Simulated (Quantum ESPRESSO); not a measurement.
# The (100) face of fcc Sr (6-atom slab): surface electronic structure, part 2 of 2

Aim: the bands that angle-resolved photoemission would see on the (100) face of fcc Sr (6-atom slab), and the vacuum level.

Quantum ESPRESSO 7.5; DFT, PBEsol, plane waves, ultrasoft GBRV pseudopotentials, scalar-relativistic.

So far, work function, upper face (eV): step 4 (planar potential and vacuum level) 2.52.

## 6. Bands by layer

The bands are solved at chosen points on the fixed potential, and their plane-wave coefficients give each state's share by layer.

Contents of bands.in:

```
&control
  calculation = 'bands'
  prefix = 'pes'
  outdir = './tmp'
  pseudo_dir = './pp'
  verbosity = 'high'
/
&system
  ibrav = 0
  nat = 6
  ntyp = 1
  ecutwfc = 40.0
  ecutrho = 200.0
  occupations = 'smearing'
  nbnd = 48
  smearing = 'fd'
  degauss = 0.00367
/
&electrons
  conv_thr = 3.6e-08
  mixing_beta = 0.3
  electron_maxstep = 120
  mixing_mode = 'local-TF'
  diago_full_acc = .true.
/
ATOMIC_SPECIES
Sr 87.6200 sr_pbesol_v1.uspp.F.UPF
CELL_PARAMETERS angstrom
 4.302532440 0.000000000 0.000000000
 -4.302532440 4.302532440 0.000000000
 0.000000000 0.000000000 28.211748260
ATOMIC_POSITIONS crystal
Sr 1.000000000 1.000000000 0.760012390
Sr 1.000000000 0.500000000 0.660324920
Sr 1.000000000 1.000000000 0.553919910
Sr 1.000000000 0.500000000 0.446080090
Sr 1.000000000 1.000000000 0.339675080
Sr 1.000000000 0.500000000 0.239987610
K_POINTS crystal
37
 0.50000000 0.00000000 0.00000000 1
 0.45833333 0.00000000 0.00000000 1
 0.41666667 0.00000000 0.00000000 1
 0.37500000 0.00000000 0.00000000 1
 0.33333333 0.00000000 0.00000000 1
 0.29166667 0.00000000 0.00000000 1
 ! [... 29 more points ...]
 0.05555556 0.05555556 0.00000000 1
 0.02777778 0.02777778 0.00000000 1
```

Started as:

```bash
$ OMP_NUM_THREADS=1 mpirun -n 4 pw.x -nk 4 -in bands.in > bands.out
```

The job ended after 2.7 min (4 MPI ranks of Intel Xeon Platinum 8259CL at 2.50GHz (Skylake/Cascade Lake), shared host; 11 min of CPU time).

A(k,E), total over k along the path and E. Zero: Fermi level.

Values in eV⁻¹, 12 rows by 16 columns, each cell a mean:
```
4.9 3.6 6.5 6.8 6.7 6.4 9.5 9.1 4.5 2.9 4.1 6.5 6.7 6.7 6.4 9.5
4.8 6.4 6.0 4.1 3.7 4.7 4.1 4.1 6.7 6.9 6.9 5.8 4.1 3.7 4.7 4.1
9.3 8.1 5.1 4.4 4.5 4.6 5.3 5.6 6.4 7.5 6.0 5.0 4.4 4.5 4.6 5.3
4.8 2.9 2.0 1.4 1.3 2.0 2.3 2.2 3.2 3.7 4.6 2.1 1.5 1.3 2.0 2.3
0.4 2.1 1.6 1.5 1.4 1.6 3.9 4.8 2.9 2.2 2.1 1.7 1.5 1.4 1.6 3.9
0.1 0.5 2.1 1.6 1.6 2.0 1.0 0.3 0.4 0.2 0.3 2.2 1.6 1.6 2.0 1.0
0.1 0.1 0.9 2.2 2.3 1.4 0.1 0.1 0.1 0.1 0.1 0.7 2.2 2.3 1.4 0.1
0.0 0.0 0.1 0.4 0.6 0.1 0.1 0.0 0.0 0.0 0.0 0.1 0.4 0.6 0.1 0.1
0.0 0.0 0.0 0.1 0.1 0.0 0.0 0.0 0.0 0.0 0.0 0.0 0.1 0.1 0.0 0.0
0.0 0.0 0.0 0.0 0.0 0.0 0.0 0.0 0.0 0.0 0.0 0.0 0.0 0.0 0.0 0.0
0.0 0.0 0.0 0.0 0.0 0.0 0.0 0.0 0.0 0.0 0.0 0.0 0.0 0.0 0.0 0.0
0.0 0.0 0.0 0.0 0.0 0.0 0.0 0.0 0.0 0.0 0.0 0.0 0.0 0.0 0.0 0.0
```
Columns: k along the path (Å⁻¹) from 0 to 4.13 (not evenly spaced); rows upwards: E (eV) from -7.7 to 2.34.

A(k,E), top over k along the path and E. Zero: Fermi level.

Ten even steps from '_' (0.00 eV⁻¹) to '@' (3.04 eV⁻¹), each cell a mean:
```
==::..--++++==--======********==::....::==++++==--======****
@@##**##**--::....::==++++++++++++**++++++++--::....::==++++
..--==::::::........::::::::--++====++**==::::........::::::
::--==++++++==----====--::::::--====------==++==----====--::
++====--::--==++++==::--================------==++++--::--==
----::....__________..........::::::::::::..__________......
::::......__________....____..::....::--....__________....__
____..........____..__..--==--..................____..__..--
______......________..............______......________......
________..__............__________________................__
________......____....____________________......____....____
__________..........________________________..........______
______________....______________________________....________
____________________________________________________________
____________________________________________________________
____________________________________________________________
____________________________________________________________
____________________________________________________________
____________________________________________________________
____________________________________________________________
____________________________________________________________
____________________________________________________________
```
Columns: k along the path (Å⁻¹) from 0 to 4.13 (not evenly spaced); rows upwards: E (eV) from -7.7 to 2.34.

A(k,E), middle over k along the path and E. Zero: Fermi level.

Ten even steps from '0' (0.00 eV⁻¹) to '9' (2.00 eV⁻¹), each cell a mean:
```
100133465446774100001335654467
000223433432234421014334334322
223354444343333444673444444433
999974333333323479435543333333
886322222234454445654322222344
443321000022112343323210000221
432111111112101212441111111120
012101111111455222231011111014
001110010002332222012100100023
000111000011100000001210000110
000011111211000000000111112110
000001111110000000000011111100
000000212100000000000002121000
000000000000000000000000000000
000000000000000000000000000000
000000000000000000000000000000
000000000000000000000000000000
000000000000000000000000000000
000000000000000000000000000000
000000000000000000000000000000
000000000000000000000000000000
000000000000000000000000000000
```
Columns: k along the path (Å⁻¹) from 0 to 4.13 (not evenly spaced); rows upwards: E (eV) from -7.7 to 2.34.

Peaks of A(k,E) at the labelled points: for each region the eleven nearest the zero at most, each over 6 % of that point's highest, and the highest may be left out; weight and spread sum the levels within three half widths or 0.3 eV, so near peaks share levels. Peaks of the spectral function, the first 40 of 117 rows:

```
point  weight on  E (eV)  A (1/eV)  weight near the peak  rms spread of levels (eV)
(½,0)      total   -0.56     7.923                     4                      0.114
(½,0)      total   -0.34     8.398                     4                      0.114
(½,0)      total       0     8.397                     2                          0
(½,0)      total    0.38     16.18                     6                      0.066
(½,0)      total    0.72     10.26                     6                      0.163
(½,0)      total     0.9     8.942                     4                      0.097
(½,0)      total     1.8     13.41                     4                          0
(½,0)      total     2.2     7.346                     2                          0
(½,0)        top   -0.34     1.529                  0.57                      0.105
(½,0)        top       0     1.637                 0.418                          0
(½,0)        top    0.38     2.451                 0.859                       0.06
(½,0)        top     1.8     6.335                  1.95                          0
(½,0)        top     2.2     2.151                 0.554                          0
(½,0)     middle   -0.56     1.622                 0.507                      0.054
(½,0)     middle       0     1.747                 0.468                          0
(½,0)     middle     0.5     3.081                 1.257                      0.103
(½,0)     middle     0.9     2.592                 0.862                      0.072
(½,0)     middle     2.2     0.578                 0.164                          0
    Γ      total   -3.28     3.708                     2                       0.14
    Γ      total   -2.74     3.442                     1                          0
    Γ      total   -2.06     3.386                     1                          0
    Γ      total   -1.34      3.46                     1                          0
    Γ      total    -0.8     3.454                     1                          0
    Γ      total    0.46     10.62                     4                      0.064
    Γ      total    0.76     4.768                     3                      0.135
    Γ      total    1.24     6.579                     2                       0.03
    Γ      total    1.84     5.753                     2                      0.064
    Γ      total    2.34     16.37                     7                      0.088
    Γ        top   -3.28     0.673                 0.267                      0.126
    Γ        top   -2.74     0.805                 0.239                          0
    Γ        top   -2.06     0.762                 0.228                          0
    Γ        top   -1.34     0.649                 0.189                          0
    Γ        top    -0.8     0.354                 0.092                          0
    Γ        top    0.48     3.491                 1.431                      0.121
    Γ        top    0.74     1.108                 1.035                      0.115
    Γ        top    1.26     0.838                  0.23                      0.025
    Γ        top    1.86     0.801                 0.267                      0.063
    Γ        top     2.4     2.419                 1.363                       0.15
    Γ     middle   -3.56     0.811                 0.264                      0.065
    Γ     middle   -2.74     0.875                 0.268                          0
```

States with weight above 0.08 nearest the zero at (½,0) of the zone, within the window kept, -3.6 to 2.4 eV (levels that the program groups as degenerate share a row):

```
E (eV)  weight, total  weight, top  weight, middle
 -0.57           2.00         0.17            0.48
 -0.34           2.00         0.40            0.03
 -0.01           2.00         0.42            0.47
  0.36           2.00         0.26            0.31
  0.39           2.00         0.39            0.04
  0.51           2.00         0.21            0.77
  0.72           2.00         0.12            0.14
  0.91           2.00         0.04            0.72
  1.80           4.00         1.95            0.00
  2.21           2.00         0.55            0.16
```

States with weight above 0.08 nearest the zero at Γ of the zone, within the window kept, -3.6 to 2.4 eV (levels that the program groups as degenerate share a row):

```
E (eV)  weight, total  weight, top  weight, middle
 -1.33           1.00         0.19            0.15
 -0.81           1.00         0.09            0.21
  0.33           1.00         0.14            0.16
  0.43           1.00         0.25            0.02
  0.47           1.00         0.41            0.01
  0.49           1.00         0.42            0.01
  0.77           1.00         0.21            0.30
  1.22           1.00         0.05            0.27
  1.28           1.00         0.18            0.15
  1.74           1.00         0.12            0.23
```

States with weight above 0.08 nearest the zero at (0,½) of the zone, within the window kept, -3.6 to 2.4 eV (levels that the program groups as degenerate share a row):

```
E (eV)  weight, total  weight, top  weight, middle
 -1.35           2.00         0.15            0.40
 -1.25           2.00         0.20            0.34
 -1.08           2.00         0.55            0.24
  0.10           2.00         0.46            0.26
  0.32           2.00         0.43            0.39
  0.67           2.00         0.42            0.27
  1.21           2.00         0.36            0.33
  1.74           2.00         0.50            0.17
  1.89           2.00         0.66            0.06
  2.12           2.00         0.17            0.46
```

States with weight above 0.08 nearest the zero at (½,½) of the zone, within the window kept, -3.6 to 2.4 eV (levels that the program groups as degenerate share a row):

```
E (eV)  weight, total  weight, top  weight, middle
 -1.35           2.00         0.15            0.40
 -1.25           2.00         0.20            0.34
 -1.08           2.00         0.55            0.24
  0.10           2.00         0.46            0.26
  0.32           2.00         0.43            0.39
  0.67           2.00         0.42            0.27
  1.21           2.00         0.36            0.33
  1.74           2.00         0.50            0.17
  1.89           2.00         0.66            0.06
  2.12           2.00         0.17            0.46
```

## 7. Other settings: self-consistent run

This step: DFT, PBEsol, plane waves, ultrasoft GBRV pseudopotentials, scalar-relativistic; changed: mixing_beta = 0.7, mixing_mode = "TF", K_POINTS = [8, 8, 1] (Quantum ESPRESSO 7.5).

Other settings are tried. It starts from the last accepted geometry of the run before, which hadn't met its force target.

Contents of scf.in:

```
&control
  calculation = 'scf'
  prefix = 'pes'
  outdir = './tmp'
  pseudo_dir = './pp'
  tprnfor = .true.
/
&system
  ibrav = 0
  nat = 6
  ntyp = 1
  ecutwfc = 40.0
  ecutrho = 200.0
  occupations = 'smearing'
  nbnd = 48
  smearing = 'fd'
  degauss = 0.00367
/
&electrons
  conv_thr = 3.6e-08
  mixing_beta = 0.7
  electron_maxstep = 120
  mixing_mode = 'TF'
  mixing_ndim = 4
/
ATOMIC_SPECIES
Sr 87.6200 sr_pbesol_v1.uspp.F.UPF
CELL_PARAMETERS angstrom
 4.302532440 0.000000000 0.000000000
 -4.302532440 4.302532440 0.000000000
 0.000000000 0.000000000 28.211748260
ATOMIC_POSITIONS crystal
Sr 1.000000000 1.000000000 0.760012390
Sr 1.000000000 0.500000000 0.660324920
Sr 1.000000000 1.000000000 0.553919910
Sr 1.000000000 0.500000000 0.446080090
Sr 1.000000000 1.000000000 0.339675080
Sr 1.000000000 0.500000000 0.239987610
K_POINTS automatic
8 8 1 0 0 0
```

Started as:

```bash
$ OMP_NUM_THREADS=1 mpirun -n 4 pw.x -nk 4 -in scf.in > scf.out
```

Run time: 2.4 min. Hardware: 4 MPI ranks.

Residual by cycle:

cycle, log10 residual and a bar from the least value:
```
        1        0.9 ##############################
        3       -0.3 #########################
        4       -0.4 #########################
        6       -1.0 ######################
        8       -1.3 #####################
       10       -1.7 ###################
       11       -1.9 ###################
       13       -3.2 #############
       15       -4.9 #######
       17       -5.5 ####
       18       -5.6 ####
       20       -6.6
```

The run finished with changed settings (mixing_beta = 0.7, mixing_mode = "TF" and K_POINTS = [8, 8, 1]); it serves as a test.

## 8. Other settings: planar potential

Contents of pp.in:

```
&inputpp
  prefix = 'pes'
  outdir = './tmp'
  filplot = 'v.dat'
  plot_num = 11
/
```

Contents of average.in:

```
1
v.dat
1.0
400
3
3.779
```

Started as:

```bash
$ OMP_NUM_THREADS=1 pp.x -in pp.in > pp.out
$ OMP_NUM_THREADS=1 average.x < average.in > average.out
```

Elapsed: 4.7 s, on 1 MPI rank.

The run finished with changed settings (mixing_beta = 0.7, mixing_mode = "TF" and K_POINTS = [8, 8, 1]); it serves as a test.

## 9. Projected DOS and spectra

Contents of projwfc.in:

```
&projwfc
  prefix = 'pes'
  outdir = './tmp'
  filpdos = 'pes'
  ngauss = 0
  degauss = 0.01102
  DeltaE = 0.05
  Emin = -27.65
  Emax = 14.35
/
```

Started as:

```bash
$ OMP_NUM_THREADS=1 mpirun -n 4 projwfc.x -in projwfc.in > projwfc.out
```

It took 2.9 s on 4 MPI ranks; 11 s of CPU time.

The run finished with changed settings (mixing_beta = 0.7, mixing_mode = "TF" and K_POINTS = [8, 8, 1]); it serves as a test.

Side by side:

```
                               quantity  this run  sound run  difference
DOS at the Fermi level (states/eV/cell)    7.7051     8.1272      -0.422
```

## 10. Results

| Property | Result |
| --- | --- |
| work function | 2.52 eV |
| states held at the top | 0.47 eV at Γ (41 % on each face); 0.49 eV at Γ (42 % on each face); 1.80 eV at (½,0) (49 % on each face) |

What this shows: The Fermi level of the (100) face of fcc Sr (6-atom slab) lies 2.52 eV below the vacuum. 3 levels of weight over 0.3 between −3.0 and 2.4 eV at the labelled points keep to the outer layers (over 36 % in the top region, under 6 % in the middle), as surface states do (in so thin a slab a quantum-well level with a node in the middle can look the same); of these the nearest to the zero is at 0.47 eV (Γ), an empty state that only inverse or two-photon photoemission would see. At 21.2 eV the valence spectrum has its highest listed peaks within 10.8 eV at 0.2 eV (Sr 4d) and 0.5 eV (Sr 4d). At 1486.7 eV the valence spectrum has its highest listed peaks within 13 eV at 0.2 eV (Sr 4d) and 0.6 eV (Sr 4d), and the deeper Sr 4p line at 18.6 eV is higher still (without the spin–orbit splitting that a measurement shows). The shell named is the one with most of the intensity, cross sections included, not always the one with most states there. The Sr 4d share drops to 3 % at 60 eV: its radial node makes the dipole matrix element pass through a Cooper minimum near there. Small or evenly spaced maxima in the DOS and spectra can be ripples of the k-mesh or the slab's few quantum-well levels.

[Logs are printed without paths, hosts, clocks, repeated set-up lines and the standing remarks that a program may print on its own settings, such as how far it seeks lower states.]

[Hosts, paths, dates, database ids (printed as entryN), source tags and the programs' standing remarks are cut or masked in the printed files.]

[Maps of the electrostatic potential energy from the unnamed code leave out the sawtooth potential of an applied field or a dipole correction, so their vacuum need not be flat; work functions include it.]
